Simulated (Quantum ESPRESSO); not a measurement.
# Magnetic state of YCo2Ge2 from several starts

Does YCo2Ge2 prefer parallel or opposed moments, or none?

Main program and level: Quantum ESPRESSO 7.5; PBE; plane waves with GBRV 1.5 PBE potentials, no spin-orbit coupling.

Most raw output is cut from this account.

**1. The starting structure**

It takes space group I4/mmm (No. 139, tetragonal). The conventional cell has a = 3.970 Å, b = 3.970 Å, c = 10.060 Å, α = 90.00°, β = 90.00°, γ = 90.00°. Nearest to Y lie 8 Ge at 3.09 Å and 8 Co at 3.20 Å. Co has 4 Ge at 2.33 Å and 4 Co at 2.81 Å and 4 Y at 3.20 Å nearest. Ge has 4 Co at 2.33 Å and 1 Ge at 2.59 Å and 4 Y at 3.09 Å nearest. Farther neighbours are not listed.

The cell comes from Materials Project 2023-11-01, a database of computed structures, and need not be the stable phase.

**2. Start 1: ferro ++**

The signs are those of the starting moments on the seeded atoms, the atoms that are given a moment.

File pw.in:

```
&CONTROL
  calculation = 'scf'
  prefix = 'pwscf'
  outdir = './tmp'
  pseudo_dir = './pseudo'
  disk_io = 'nowf'
/
&SYSTEM
  ibrav = 0
  celldm(1) = 8
  nat = 5
  ntyp = 3
  ecutwfc = 40
  ecutrho = 280
  nbnd = 49
  occupations = 'smearing'
  smearing = 'fd'
  degauss = 0.00367493
  nspin = 2
  starting_magnetization(1) = 0
  starting_magnetization(2) = 0.1176
  starting_magnetization(3) = 0
/
&ELECTRONS
  conv_thr = 1d-08
  electron_maxstep = 150
  mixing_beta = 0.3
/
ATOMIC_SPECIES
Y      88.9058 y_pbe_v1.4.uspp.F.UPF
Co     58.9332 co_pbe_v1.2.uspp.F.UPF
Ge     72.6300 ge_pbe_v1.4.uspp.F.UPF
CELL_PARAMETERS alat
  -0.4688882946728    0.4688882946728    1.1881653008585
   0.4688882946728   -0.4688882946728    1.1881653008585
   0.4688882946728    0.4688882946728   -1.1881653008585
ATOMIC_POSITIONS crystal
Y       0.0000000000    0.0000000000    0.0000000000
Co      0.7500000000    0.2500000000    0.5000000000
Co      0.2500000000    0.7500000000    0.5000000000
Ge      0.6288805400    0.6288805400    0.0000000000
Ge      0.3711194600    0.3711194600    0.0000000000
K_POINTS automatic
12 12 12 0 0 0
```

Launch:

```bash
OMP_NUM_THREADS=1 mpirun -n 4 pw.x -nk 4 -in pw.in > pw.out
```

The job ended after 8.8 min (4 MPI ranks of Arm Neoverse V2, shared host; peak memory 1.1 GiB).

Spin moment in the atom's sphere by atom:

```tsv
atom	spin moment in the atom's sphere (μB)
Y1	0.0000
Co2	-0.0003
Co3	-0.0003
Ge4	0.0000
Ge5	0.0000
```

This step gave:

| Quantity | Value |
| --- | --- |
| smearing term TS | 0.02705 eV |
| magnetization | 0 μB |
| absolute magnetization | 0 μB |
| final state | non-magnetic |

**3. Run 2, typed as antiferro +−**

pw.in, as its differences from that of step 2:

```diff
@@ -11,6 +11,6 @@
   nat = 5
-  ntyp = 3
+  ntyp = 4
   ecutwfc = 40
   ecutrho = 280
-  nbnd = 49
+  nbnd = 47
   occupations = 'smearing'
@@ -21,3 +21,4 @@
   starting_magnetization(2) = 0.1176
-  starting_magnetization(3) = 0
+  starting_magnetization(3) = -0.1176
+  starting_magnetization(4) = 0
 /
@@ -30,3 +31,4 @@
 Y      88.9058 y_pbe_v1.4.uspp.F.UPF
-Co     58.9332 co_pbe_v1.2.uspp.F.UPF
+Co1    58.9332 co_pbe_v1.2.uspp.F.UPF
+Co2    58.9332 co_pbe_v1.2.uspp.F.UPF
 Ge     72.6300 ge_pbe_v1.4.uspp.F.UPF
@@ -38,4 +40,4 @@
 Y       0.0000000000    0.0000000000    0.0000000000
-Co      0.7500000000    0.2500000000    0.5000000000
-Co      0.2500000000    0.7500000000    0.5000000000
+Co1     0.7500000000    0.2500000000    0.5000000000
+Co2     0.2500000000    0.7500000000    0.5000000000
 Ge      0.6288805400    0.6288805400    0.0000000000
```

Run time: 7.1 min. Hardware: 4 MPI ranks; peak memory 1.1 GiB.

Spin moment in the atom's sphere by atom:

```tsv
atom	spin moment in the atom's sphere (μB)
Y1	0.0000
Co2	-0.0001
Co3	-0.0001
Ge4	0.0000
Ge5	0.0000
```

Numbers from this step:

- smearing term TS: 0.02705 eV
- magnetization: 0 μB
- absolute magnetization: 0 μB
- final state: non-magnetic

**4. Start 3: antiferro q=(1/2,1/2,1/2) +−−+**

The cell is doubled to 10 atoms to hold this order. The wavevector q is in fractions of the reciprocal vectors of the crystal's primitive cell, as the cells of these inputs are built from it; moments change sign between cells as cos(2π q·R).

File pw.in:

```
&CONTROL
  calculation = 'scf'
  prefix = 'pwscf'
  outdir = './tmp'
  pseudo_dir = './pseudo'
  disk_io = 'nowf'
/
&SYSTEM
  ibrav = 0
  celldm(1) = 8
  nat = 10
  ntyp = 4
  ecutwfc = 40
  ecutrho = 280
  nbnd = 90
  occupations = 'smearing'
  smearing = 'fd'
  degauss = 0.00367493
  nspin = 2
  starting_magnetization(1) = 0
  starting_magnetization(2) = 0.1176
  starting_magnetization(3) = -0.1176
  starting_magnetization(4) = 0
/
&ELECTRONS
  conv_thr = 2d-08
  electron_maxstep = 150
  mixing_beta = 0.3
/
ATOMIC_SPECIES
Y      88.9058 y_pbe_v1.4.uspp.F.UPF
Co1    58.9332 co_pbe_v1.2.uspp.F.UPF
Co2    58.9332 co_pbe_v1.2.uspp.F.UPF
Ge     72.6300 ge_pbe_v1.4.uspp.F.UPF
CELL_PARAMETERS alat
  -0.9377765893455    0.9377765893455    2.3763306017169
   0.0000000000000    0.0000000000000    2.3763306017169
   0.0000000000000    0.9377765893455    0.0000000000000
ATOMIC_POSITIONS crystal
Y       0.0000000000    0.0000000000    0.0000000000
Y       0.5000000000    0.0000000000    0.0000000000
Co1     0.0000000000    0.2500000000    0.5000000000
Co2     0.5000000000    0.2500000000    0.5000000000
Co2     0.5000000000    0.7500000000    0.5000000000
Co1     0.0000000000    0.7500000000    0.5000000000
Ge      0.0000000000    0.6288805400    0.0000000000
Ge      0.5000000000    0.6288805400    0.0000000000
Ge      0.0000000000    0.3711194600    0.0000000000
Ge      0.5000000000    0.3711194600    0.0000000000
K_POINTS automatic
6 12 12 0 0 0
```

Wall time 20 min (4 MPI ranks); peak memory 2.2 GiB.

Spin moment in the atom's sphere by atom:

```tsv
atom	spin moment in the atom's sphere (μB)
Y1	0.0000
Y2	0.0000
Co3	0.0005
Co4	0.0007
Co5	0.0007
Co6	0.0005
Ge7	0.0000
Ge8	0.0000
Ge9	0.0000
Ge10	0.0000
```

This step gave:

| Property | Result |
| --- | --- |
| smearing term TS | 0.05409 eV |
| magnetization | 0 μB |
| absolute magnetization | 0 μB |
| final state | non-magnetic |

**5. Run 4 (no spin polarisation)**

File pw.in:

```
&CONTROL
  calculation = 'scf'
  prefix = 'pwscf'
  outdir = './tmp'
  pseudo_dir = './pseudo'
  disk_io = 'nowf'
/
&SYSTEM
  ibrav = 0
  celldm(1) = 8
  nat = 5
  ntyp = 3
  ecutwfc = 40
  ecutrho = 280
  nbnd = 47
  occupations = 'smearing'
  smearing = 'fd'
  degauss = 0.00367493
/
&ELECTRONS
  conv_thr = 1d-08
  electron_maxstep = 150
  mixing_beta = 0.3
/
ATOMIC_SPECIES
Y      88.9058 y_pbe_v1.4.uspp.F.UPF
Co     58.9332 co_pbe_v1.2.uspp.F.UPF
Ge     72.6300 ge_pbe_v1.4.uspp.F.UPF
CELL_PARAMETERS alat
  -0.4688882946728    0.4688882946728    1.1881653008585
   0.4688882946728   -0.4688882946728    1.1881653008585
   0.4688882946728    0.4688882946728   -1.1881653008585
ATOMIC_POSITIONS crystal
Y       0.0000000000    0.0000000000    0.0000000000
Co      0.7500000000    0.2500000000    0.5000000000
Co      0.2500000000    0.7500000000    0.5000000000
Ge      0.6288805400    0.6288805400    0.0000000000
Ge      0.3711194600    0.3711194600    0.0000000000
K_POINTS automatic
12 12 12 0 0 0
```

It took 2.3 min on 4 MPI ranks; peak memory 0.68 GiB; 9 min of CPU time.

Numbers from this step:

* smearing term TS: 0.02705 eV
* final state: non-magnetic (no spin polarisation)

**6. The states side by side**

An order is kept where moments of 0.15 μB or more survive with the typed signs; meshes match where a doubled cell samples the same k points as the first cell.

Orders:

```tsv
start	final state	typed order kept	energy over the lowest (meV a seeded atom)	largest site moment (μB)	net moment (μB a cell of the first run)	mesh matched	CPU time (s)
ferro ++	non-magnetic	no	0.08404	0	0	yes	2119
antiferro +-	non-magnetic	no	0.08401	0	0	yes	1702
antiferro q=(1/2,1/2,1/2) +--+	non-magnetic	no	0.08642	6.72e-4	0.001014	yes	4740
no spin polarisation	non-magnetic	-	0	0	0	yes	539.7
```

**7. Summary of results**

| Item | Value |
| --- | --- |
| lowest state found | non-magnetic (from ferro ++, antiferro +-, antiferro q=(1/2,1/2,1/2) +--+ and no spin polarisation) |
| largest site moment | 0 μB |

The lowest state carries no moment, and no start kept one. Only these 4 starts were compared; other wavevectors, canted and longer-period orders were not.

[Logs and program files are shortened in this print: banners, set-up blocks, solver, clock and traceback lines can be left out without a mark of their own.]

[Logs are printed without paths, hosts, clocks, repeated set-up lines and the standing remarks that a program may print on its own settings, such as how far it seeks lower states.]

[Hosts, paths, dates, database ids (printed as entryN), source tags and the programs' standing remarks are cut or masked in the printed files.]

[Where a cell is said to come from a database of computed structures, the database is the Materials Project.]
